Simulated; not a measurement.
## O_i (6-fold void) (−1) in a 57-atom cell of In6TeO12 (R-3)

Aim: the structure, spin and electronic states of O_i (6-fold void) in In6TeO12 (R-3) with charge −1. The model is a cell of 57 host atoms with 1 O put in.

Program: an electronic-structure code. Level of theory: plane-wave PAW DFT, LDA and r2SCAN; relaxation and single points of a defect supercell at fixed charge in a uniform background. Results are calculated unless marked as measured.

### 1. Set-up

The cell holds 58 atoms: 18 In, 3 Te and 37 O. Cell: a = 9.389 Å, b = 9.389 Å, c = 8.938 Å, α = 90.0°, β = 90.0°, γ = 120.0°. It derives from In6TeO12 (space group R-3). Nearest the centre at fractional (0.000, 1.000, 0.500): O58 at 0.00 Å, O39 at 2.18 Å, O49 at 2.18 Å, O40 at 2.18 Å, O36 at 2.18 Å, O55 at 2.18 Å, O33 at 2.18 Å, In13 at 2.56 Å. The cell carries charge −1.

Known beforehand: the electronic dielectric constant, (4.84, 4.84, 4.75), and the static one, (15.58, 15.58, 14.15), computed on the host (DFPT, LDA).

The cell's shortest repeat is 8.9 Å.

The run is spin-polarised, with the moment locked to 1 μB.

### 2. Relaxation, LDA

Random displacements of about 0.05 Å break the site symmetry at the start, so that the relaxation can reach a distorted minimum if there is one. Forces are taken at the zone centre alone. The cell holds 1 electron more than the neutral one, with a uniform background that keeps it neutral on the whole. The electron count is odd, so at least one spin is unpaired; this run locks the moment at 1 μB.

qm1_M1.relax/input.yaml reads:

```yaml
crystal:
  lattice:
    - [9.38912535, 0.0, 0.0]
    - [-4.69456267, 8.13122107, 0.0]
    - [0.0, 0.0, 8.93815387]
  atoms:
    - { symbol: In, position: [0.08186484, 0.45211137, 0.31128852] }
    - { symbol: In, position: [0.41519817, 0.11877803, 0.97795518] }
    - { symbol: In, position: [0.7485315, 0.7854447, 0.64462185] }
    - { symbol: In, position: [0.2514685, 0.2145553, 0.35537815] }
    - { symbol: In, position: [0.58480183, 0.88122197, 0.02204482] }
    - { symbol: In, position: [0.91813516, 0.54788863, 0.68871148] }
    - { symbol: In, position: [0.29642014, 0.41519817, 0.02204482] }
    - { symbol: In, position: [0.62975347, 0.08186484, 0.68871148] }
    - { symbol: In, position: [0.9630868, 0.7485315, 0.35537815] }
    - { symbol: In, position: [0.0369132, 0.2514685, 0.64462185] }
    - { symbol: In, position: [0.37024653, 0.91813516, 0.31128852] }
    - { symbol: In, position: [0.70357986, 0.58480183, 0.97795518] }
    - { symbol: In, position: [0.2145553, 0.9630868, 0.64462185] }
    - { symbol: In, position: [0.54788863, 0.62975347, 0.31128852] }
    - { symbol: In, position: [0.88122197, 0.29642014, 0.97795518] }
    - { symbol: In, position: [0.11877803, 0.70357986, 0.02204482] }
    - { symbol: In, position: [0.45211137, 0.37024653, 0.68871148] }
    - { symbol: In, position: [0.7854447, 0.0369132, 0.35537815] }
    - { symbol: Te, position: [0.0, 0.0, 0.0] }
    - { symbol: Te, position: [0.33333333, 0.66666667, 0.66666667] }
    - { symbol: Te, position: [0.66666667, 0.33333333, 0.33333333] }
    - { symbol: O, position: [0.30300262, 0.47972085, 0.78256286] }
    - { symbol: O, position: [0.63633595, 0.14638752, 0.44922953] }
    - { symbol: O, position: [0.96966929, 0.81305419, 0.1158962] }
    - { symbol: O, position: [0.14638752, 0.51005157, 0.55077047] }
    - { symbol: O, position: [0.47972085, 0.17671823, 0.21743714] }
    - { symbol: O, position: [0.81305419, 0.8433849, 0.8841038] }
    - { symbol: O, position: [0.17671823, 0.69699738, 0.78256286] }
    - { symbol: O, position: [0.51005157, 0.36366405, 0.44922953] }
    - { symbol: O, position: [0.8433849, 0.03033071, 0.1158962] }
    - { symbol: O, position: [0.31028737, 0.44558428, 0.27001984] }
    - { symbol: O, position: [0.6436207, 0.11225095, 0.93668651] }
    - { symbol: O, position: [0.97695404, 0.77891761, 0.60335318] }
    - { symbol: O, position: [0.11225095, 0.46863024, 0.06331349] }
    - { symbol: O, position: [0.44558428, 0.13529691, 0.72998016] }
    - { symbol: O, position: [0.77891761, 0.80196357, 0.39664682] }
    - { symbol: O, position: [0.13529691, 0.68971263, 0.27001984] }
    - { symbol: O, position: [0.46863024, 0.3563793, 0.93668651] }
    - { symbol: O, position: [0.80196357, 0.02304596, 0.60335318] }
    - { symbol: O, position: [0.22108239, 0.19803643, 0.60335318] }
    - { symbol: O, position: [0.55441572, 0.86470309, 0.27001984] }
    - { symbol: O, position: [0.88774905, 0.53136976, 0.93668651] }
    - { symbol: O, position: [0.18694581, 0.1566151, 0.1158962] }
    - { symbol: O, position: [0.52027915, 0.82328177, 0.78256286] }
    - { symbol: O, position: [0.85361248, 0.48994843, 0.44922953] }
    - { symbol: O, position: [0.1566151, 0.96966929, 0.8841038] }
    - { symbol: O, position: [0.48994843, 0.63633595, 0.55077047] }
    - { symbol: O, position: [0.82328177, 0.30300262, 0.21743714] }
    - { symbol: O, position: [0.19803643, 0.97695404, 0.39664682] }
    - { symbol: O, position: [0.53136976, 0.6436207, 0.06331349] }
    - { symbol: O, position: [0.86470309, 0.31028737, 0.72998016] }
    - { symbol: O, position: [0.03033071, 0.18694581, 0.8841038] }
    - { symbol: O, position: [0.36366405, 0.85361248, 0.55077047] }
    - { symbol: O, position: [0.69699738, 0.52027915, 0.21743714] }
    - { symbol: O, position: [0.02304596, 0.22108239, 0.39664682] }
    - { symbol: O, position: [0.3563793, 0.88774905, 0.06331349] }
    - { symbol: O, position: [0.68971263, 0.55441572, 0.72998016] }
    - { symbol: O, position: [0.0, 1.0, 0.5] }
  host:
    repeats: [1, 1, 1]
    atoms:
      - { symbol: In, position: [0.08186484, 0.45211137, 0.31128852] }
      - { symbol: In, position: [0.41519817, 0.11877803, 0.97795518] }
      # ... 55 more atoms of the perfect host
total_charge: -1
basis:
  ecutwfc: 420
  xc_grid: 2
hamiltonian:
  xc: lda
kpoints:
  mp_grid: { grid: [1, 1, 1] }
magnetization:
  spin_polarized: true
  initial_magnetization: 1
  spin_locking: { lock_magnetization: hard }
scf:
  occupations: { method: fixed }
  max_iter: 80
output:
  forces: true
  charged_corrections:
    epsilon: [4.84, 4.84, 4.75]
    static_epsilon: [15.58, 15.58, 14.15]
    defect_position: [0.0, 1.0, 0.5]
relax:
  f_tol: 0.02
  max_steps: 80
  random_displacement: { amplitude: 0.05, seed: 9543 }
checkpoint:
  write: "../qm1_M1.relax.run"
  compress: false
  write_wavefunctions: true
  write_every: 100000
```

The run is started by

```console
> dft run input.yaml --threads 4 --pin off --max-ram 6594MiB --backend cpu --events-out ev --progress --plain --runs-dir out
```

Numbers of over 12 decimals in the logs are rounded to 6 here.

The program printed:

```text
[... repeated set-up lines and file paths are left out, and long positions are rounded to six places ...]
Engine: dft, aarch64-unknown-linux-gnu
Pseudopotentials: kind: paw
Pseudopotential: In, paw, valence charge 13, recommended cutoff 420 eV (normal), In.paw
Pseudopotential: Te, paw, valence charge 16, recommended cutoff 420 eV (normal), Te.paw
Pseudopotential: O, paw, valence charge 6, recommended cutoff 420 eV (normal), O.paw
Functional definition: SPW92
  exchange = slater_x
  correlation = pw_c
Crystal: 58 atoms, lattice volume = 682.384 Å³
Basis set: ecut = 420 eV, 13385 PW (Γ), exchange–correlation on 128×128×120 points (8 copies of the dense FFT grid, shifted against one another)
Bands: 311, of which v1, the nominal top of the filled ones, is band 253 counted from 1 (252 counted from 0)
Symmetry: 1 space group operations
k-points: 1
Non-local potential: In, projectors of the file, l = 0: 2, l = 1: 2, l = 2: 2, l = 3: 2
Non-local potential: Te, projectors of the file, l = 0: 2, l = 1: 2, l = 2: 2, l = 3: 2
Non-local potential: O, projectors of the file, l = 0: 2, l = 1: 2, l = 2: 1
PAW form: soft (Blöchl's): semilocal exchange-correlation on the pseudo side does not see the compensation charge
PAW frozen core: In, regenerated for the run's functional, and the local potential with it (the file was generated under x = pbe(κ = 0.804, μ = 0.219515), c = pbe(β = 0.066725))
PAW frozen core: Te, regenerated for the run's functional, and the local potential with it (the file was generated under x = pbe(κ = 0.804, μ = 0.219515), c = pbe(β = 0.066725))
PAW frozen core: O, regenerated for the run's functional, and the local potential with it (the file was generated under x = pbe(κ = 0.804, μ = 0.219515), c = pbe(β = 0.066725))
PAW one-centre angular grid: In, 590 points (default); XC on 64 Gauss nodes
PAW one-centre angular grid: Te, 590 points (default); XC on 64 Gauss nodes
PAW one-centre angular grid: O, 110 points (default); XC on 64 Gauss nodes
Initial density: superposition of atomic densities (chi_scale 0.1, normalization cell, long waves kept (reshape's long-wave potential 0.28 eV rms))
Starting moments: Σ|m| = 1 μB on 58 of 58 sites
Initial wavefunctions: pseudopotential atomic-orbital guess
Functional: x = slater, c = lda
SCF iter   1: F=—  HF=-139246.214982 eV  |F-HF|=—  |Δ(HF+E_count)|=         —  Δρ=4.65e-2 (↑3.86e-2 ↓4.65e-2)  dr2=5.77e1  dr2_m=7.18e-1  M=1.000 μB ∫|m|=1.066 μB  β_m=0.30  ethr=3.10e-3  ⟨swp⟩=5.0  Hψ=2100  notcnv=0  defer=110
preconditioner: auto → Resta (q_TF=auto, 2.595 Å⁻¹)  ε∞=4.4  [insulator: Δε(μ)=0.098 eV  Ē_g=16.722 eV  n_scr=198 (ndim 8)  ℏωp=31.0 eV  f_vac=0.000  ε∞_Penn≈4.4]
[...]
Per-site moments (μB) at R_I (Å): [(-0.00207143, 0.844782), (-0.0056049, 0.849426), (-0.00654177, 0.857308), [... 55 left out ...]
Free energy (F): -139234.202152 eV
Harris-Foulkes:  -139234.202158 eV  (|F-HF|=6.52e-6)
Internal energy: -139234.202152 eV  (E = F + TS)
E sigma→0 (E₀):  -139234.202152 eV
Fermi energy:    10.784700 (↑ 9.700165, ↓ 10.784700) eV
--- Per-component energies (eV) ---
  E_band       = -364.855030
  E_kinetic    = 11490.776803
  E_local      = -31879.741386  (includes V_loc(G=0)·N_el)
  E_nonlocal   = 7686.581894
  E_hartree    = 13039.928597
  E_xc         = -6887.457819
  E_vxc        = -5580.019137  (∫ρ·V_xc dr)
  E_paw        = -91381.303299  (= ΣΔE_a)
  E_vpaw       = -8162.433669  (= ΣTr[D̂ρ^β])
  E_aug_tail   = 0.091729  (compensation charges beyond the density's cutoff)
  E_ewald      = -41313.822405
  E_core_change = 10.743734  (= ΣΔE_core)
  E_smearing   = -0.000000  (= −TS)
  E_closure    = -0.000000  (closes the sum)
  E_deformation_potential = -18.298923  (in the stress; not in F)
  Σ components = -139234.202152   (vs F -139234.202152, Δ=0.00e0)
--- Forces (eV/Å), atoms counted from 1 ---
  atom   1  In     0.10911818    -0.26063890     0.40263261
  atom   2  In     0.23575546     0.06703309     0.11840977
  atom   3  In     0.27354517     0.35351074    -0.10096105
  [... 9 atoms left out ...]
  atom  13  In    -0.23630115    -0.16352125    -0.34526510
  [... 4 atoms left out ...]
  atom  18  In     0.68599860     0.19167370     0.18893440
  [... 14 atoms left out ...]
  atom  33  O      0.17202985    -0.10691922     0.02894341
  [... 2 atoms left out ...]
  atom  36  O      0.06092276    -0.23707810     0.10654244
  [... 2 atoms left out ...]
  atom  39  O     -0.37153304    -0.43477419     0.04545738
  atom  40  O     -0.28862362     0.09105848    -0.12720352
  [... 8 atoms left out ...]
  atom  49  O     -0.05624736     0.27453874     0.32467633
  [... 5 atoms left out ...]
  atom  55  O     -0.26434302     0.04870875    -0.11605587
  [... 2 atoms left out ...]
  atom  58  O      0.16837611    -0.10595108     0.05155422
  max |Σ_I F_I| component: 6.64e-4 eV/Å
--- Charged-cell corrections in eV (Makov–Payne, q = -1.000 e, ε = [15.580, 15.580, 14.150]) ---
  F (periodic)     = -139234.202152  (uncorrected; the corrections below are reported, never added to it)
  E_corr1          = +0.154780  (monopole, q²α_M/2ε̄L, of the cell on which ε is isotropic)
  F Makov-Payne    = -139234.047372  (F + E_corr1; no measured alignment; for a localised charge, not one spread in a band: unchecked)
  no potential alignment in this run, which stands beside a crystal: run the host's input off dft write-host-input, and read the two finished runs by dft place-levels (neither reads a slab, a wire or a sheet, whose cell leaves a vacuum)
--- Band table (eV) ---
  k-point 0 ↑: bands = ["-28.0488", "-28.0429", "-27.9827", "-27.9765", [... 303 left out ...] "19.8666", "19.9245", "20.0199", "20.2388"]
  k-point 0 ↓: bands = ["-28.0573", "-28.0517", "-27.9899", "-27.9839", [... 303 left out ...] "19.8594", "19.9171", "20.0188", "20.2286"]
End of that report.
Error: did not converge after 80 iterations: dr2 = 1.75e0 (threshold 3.31e-5), under the density mixer `msr1`, which `scf.mixing.algorithm: auto` chose by the deck's other keys (type `scf.mixing.algorithm: msr1` to keep it); [...]
[key lines of the parts left out:]
Magnetization: 1.0000 μB (253.0000 up, 252.0000 down)
```

The job ended after 82 s (4 threads of Arm Neoverse V2, shared host; peak memory 1.3 GiB).

The run stopped without converging, so none of its numbers is a property of the system.

The program's message: “Error: did not converge after 80 iterations: dr2 = 1.75e0 (threshold 3.31e-5), under the density mixer `msr1`, which `scf.mixing.algorithm: auto` chose by the deck's other keys (type `scf.mixing.algor …”

(Continued in part 2 of 3.)

[Logs are printed without paths, hosts, clocks, repeated set-up lines and the standing remarks that a program may print on its own settings, such as how far it seeks lower states.]

[Hosts, paths, dates, database ids (printed as entryN), source tags and the programs' standing remarks are cut or masked in the printed files.]

[A defect's name tells the site on which it was built; relaxed atoms can leave that site.]

[For some hosts the program warned that the k-mesh of the response run may be too coarse for force constants and the static dielectric constant; such warnings are not shown here.]
